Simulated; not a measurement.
# SrO (Fm-3m): V_Sr-H2, q = 0, part 3 of 3

One charge state (0) of a complex in SrO (Fm-3m), run in a cell of 54 host atoms with 1 Sr taken out and 2 H put in.

Plane-wave PAW DFT, r2SCAN and PBEsol; relaxation and single points of a defect supercell.

So far. Step 3 (Levels and charges at this geometry): Under r2SCAN at the first k-point of a 2×2×2 shifted mesh, the highest filled state is spin up, spread over 7 of 55 atoms, and the lowest empty one, 3.34 eV below it, is spin down, spread over 7 of 55 atoms.

### Step 3. Levels and charges at this geometry (continued)

Level of this step: plane-wave PAW DFT, r2SCAN; single point of a neutral defect supercell on the structure relaxed with r2SCAN; PAW set soft_1.

ELF in the ac plane at fractional y = 0.500, through the centre, with atoms of Sr within 0.45 Å of it. It is the smooth field of the valence electrons, not physical close to the nuclei.

Ten even steps from '0' (0.02) to '9' (0.85), each cell a mean:
```
0001100011001210001100011100110
0157752011015887400100378851011
0289998400017988961000599898300
0179526950005961596100398338820
0028845992001796599300049747960
0002799993000169999300003899961
0110136762000002564100210145520
0000000000000000000000000000000
0001100000000001111000011100010
0158874000000024565310268862011
0179989710000036888741389889400
0059715971000026898863279517950
0017955894000003689875138846982
0001699994000000257776302799982
0110024541000000012343210035530
0000000000000000000000000000000
0011100011001221000000011000110
0268862011015998510000488841011
0389889500017987972000699897200
0179427940005961497100398339820
0038846981001697599300059747950
0102799982000048998400004899961
0110035540011001353100110146520
0000000000000000000000000000000
```
Columns run along a (10.9 Å), rows up along c (10.9 Å). Atoms in or near the plane, at fractional coordinates: Sr at (0.17, 0.17), Sr at (0.18, 0.50), Sr at (0.17, 0.83), Sr at (0.50, 0.17), Sr at (0.50, 0.83), Sr at (0.83, 0.17), Sr at (0.85, 0.50), Sr at (0.83, 0.83).

### Step 4. Single point, PBEsol

PBEsol on the same structure is run to see how far the result rests on the functional, though not on the errors that semilocal functionals share; the sampling changes too, to one point at (¼, ¼, ¼), so differences hold both changes.

The sampling is now one point at (¼, ¼, ¼).

Input file q0_M2.pbesol/input.yaml:

```yaml
crystal:
  checkpoint: "../q0_M2.relax.run"
  host: checkpoint
basis:
  ecutwfc: 420
  xc_grid: 2
hamiltonian:
  xc: pbesol
  pseudopotentials: { kind: paw, paw: { folder: soft_1 }, xc_functional: pbe }
kpoints:
  mp_grid: { grid: [1, 1, 1], shift: [0.25, 0.25, 0.25] }
magnetization:
  spin_polarized: true
  initial_magnetization: 2
  spin_locking: { lock_magnetization: hard }
scf:
  occupations: { method: fermi_dirac, width: 0.01 }
  max_iter: 80
output:
  forces: true
  eigenvalues: true
  charged_corrections:
    epsilon: 3.86
    static_epsilon: 21.43
    defect_position: [0.5, 0.5, 0.5]
checkpoint:
  write: "../q0_M2.pbesol.run"
  compress: false
  write_wavefunctions: false
  write_every: 100000
```

Started as:

```bash
> dft run input.yaml --threads 4 --pin off --max-ram 15073MiB --backend cpu --events-out ev --progress --plain --runs-dir out
```

Numbers of over 12 decimals in the logs are rounded to 6 here.

Output:

```text
[...]
Crystal: 55 atoms, lattice volume = 927.516 Å³
Basis set: ecut = 420 eV, 18149 PW (Γ), exchange–correlation on 150×150×150 points (8 copies of the dense FFT grid, shifted against one another)
Bands: 268, of which v1, the nominal top of the filled ones, is band 212 counted from 1 (211 counted from 0)
Symmetry: 1 space group operations
[...]
k-points: 1
[...]
Starting moments: Σ|m| = 2 μB on 3 of 55 sites
[...]
SCF iter   1: F=—  HF=-106066.405436 eV  |F-HF|=—  |Δ(HF+E_count)|=         —  Δρ=4.98e-2 (↑4.98e-2 ↓4.73e-2)  dr2=8.69e1  dr2_m=3.27e-1  M=2.000 μB ∫|m|=2.171 μB  β_m=0.30  ethr=3.10e-3  ⟨swp⟩=13.0  Hψ=3322  notcnv=0  defer=52
[...]
--- Forces (eV/Å), atoms counted from 1 ---
  atom   1  Sr    -0.00115325    -0.00802635    -0.00754970
  atom   2  O      0.00336544    -0.03729890    -0.03854082
  [... 6 atoms left out ...]
  atom   9  Sr    -0.00399210     0.00365811     0.00549465
  [... 5 atoms left out ...]
  atom  15  Sr     0.01533439     0.05418258     0.00445602
  [... 13 atoms left out ...]
  atom  29  O      0.00266770     0.00553379    -0.07363096
  [... 3 atoms left out ...]
  atom  33  O     -0.00074919    -0.06595876     0.00443978
  [... 1 atom left out ...]
  atom  35  O      0.02240514     0.01240220     0.01198156
  [... 9 atoms left out ...]
  atom  45  O     -0.00534240     0.00546510     0.00897368
  [... 1 atom left out ...]
  atom  47  O     -0.00447508     0.08096969    -0.00587468
  [... 3 atoms left out ...]
  atom  51  O     -0.00313645    -0.00619014     0.07255285
  [... 2 atoms left out ...]
  atom  54  H      0.00472036    -0.13885831    -0.01521361
  atom  55  H      0.00261886    -0.01083921    -0.13245219
  max |Σ_I F_I| component: 3.12e-5 eV/Å
--- Band table (eV) ---
[...]
[key lines of the parts left out:]
SCF converged after 26 iterations
Magnetization: 2.0000 μB (213.0000 up, 211.0000 down)
Free energy (F): -106048.025697 eV
Fermi energy:    8.869304 (↑ 10.752648, ↓ 7.276366) eV
```

Elapsed: 68 s, on 4 threads of Arm Neoverse V1, shared host; peak memory 2.6 GiB; 4.5 min of CPU time.

Under PBEsol at one point at (¼, ¼, ¼) the largest force component on this structure is 0.14 eV/Å, so it isn't at rest in these settings.

The largest moments in the atoms' spheres: O45 0.21, O35 0.21, O2 0.13, O29 0.09, O33 0.09, O43 0.04 μB.

From the caveats of place-levels on the r2SCAN run of this state at a 2×2×2 shifted mesh, each cut to its opening words:

- charge 0 (2 μB): its alignment with the host at atomic sites is doubtful: the cell is too small to show whether the defect's potential has decayed: take a larger one
- charge 0 (2 μB): its moments are held at its close (magnetization.spin_locking), by a field of 1.754 eV a Bohr magneton, and its energy and levels are of the state that this [...]
- charge 0 (2 μB): flagged: stability check not made

### Step 5. Summary of results

```json
{
  "charge": "0",
  "total moment": "2.00 μB, locked in the input",
  "energy over the lowest state of this charge, uncorrected": "3.92 eV",
  "energy gained in the first finished relaxation of this state as set up": "1.53 eV, from the start as set up",
  "largest displacement from the places given at the start (r2SCAN)": "0.30 Å",
  "atoms nearest to the centre (r2SCAN)": "H 1.78, H 1.78, O 2.75, O 2.75, O 2.80, O 2.81 Å",
  "highest filled state at the first k-point": "spin up, spread over 7 of 55 atoms",
  "lowest empty state at the first k-point": "3.34 eV below it, spin down, spread over 7 of 55 atoms",
  "largest moment in an atom's sphere": "0.30 μB on O45; 1 other comes within a tenth of that",
  "largest contact hyperfine coupling": "-67 MHz (17O, O51)"
}
```

What this shows: At charge 0 the cell relaxes by 1.53 eV from its start (a figure that depends in part on that start) in its first finished relaxation; after the last one (r2SCAN) atoms stand up to 0.30 Å from the places given at the start; at the first k-point the highest filled state is spread over 7 of 55 atoms and the lowest empty one lies 3.34 eV below it. place-levels (r2SCAN) holds charge 0 at 0 μB (lowest) and 2 μB (3.92 eV over the lowest), and puts (+1/0) at 0.00 eV (with band filling) above the valence top, with a gap of 3.80 eV. Another run of this charge, with another spin or start, lies 3.92 eV lower under r2SCAN at a 2×2×2 shifted mesh, so this is not the ground state. The energy fell by 1.531 eV from the randomly displaced start; against the sites as typed, O35 ends farthest off, by 0.30 Å, once the mean shift is taken out. Limits: r2SCAN makes the gap too small and tends to spread out bound carriers.

[Logs are printed without paths, hosts, clocks, repeated set-up lines and the standing remarks that a program may print on its own settings, such as how far it seeks lower states.]

[Hosts, paths, dates, database ids (printed as entryN), source tags and the programs' standing remarks are cut or masked in the printed files.]

[A defect's name tells the site on which it was built; relaxed atoms can leave that site.]

[For some hosts the program warned that the k-mesh of the response run may be too coarse for force constants and the static dielectric constant; such warnings are not shown here.]
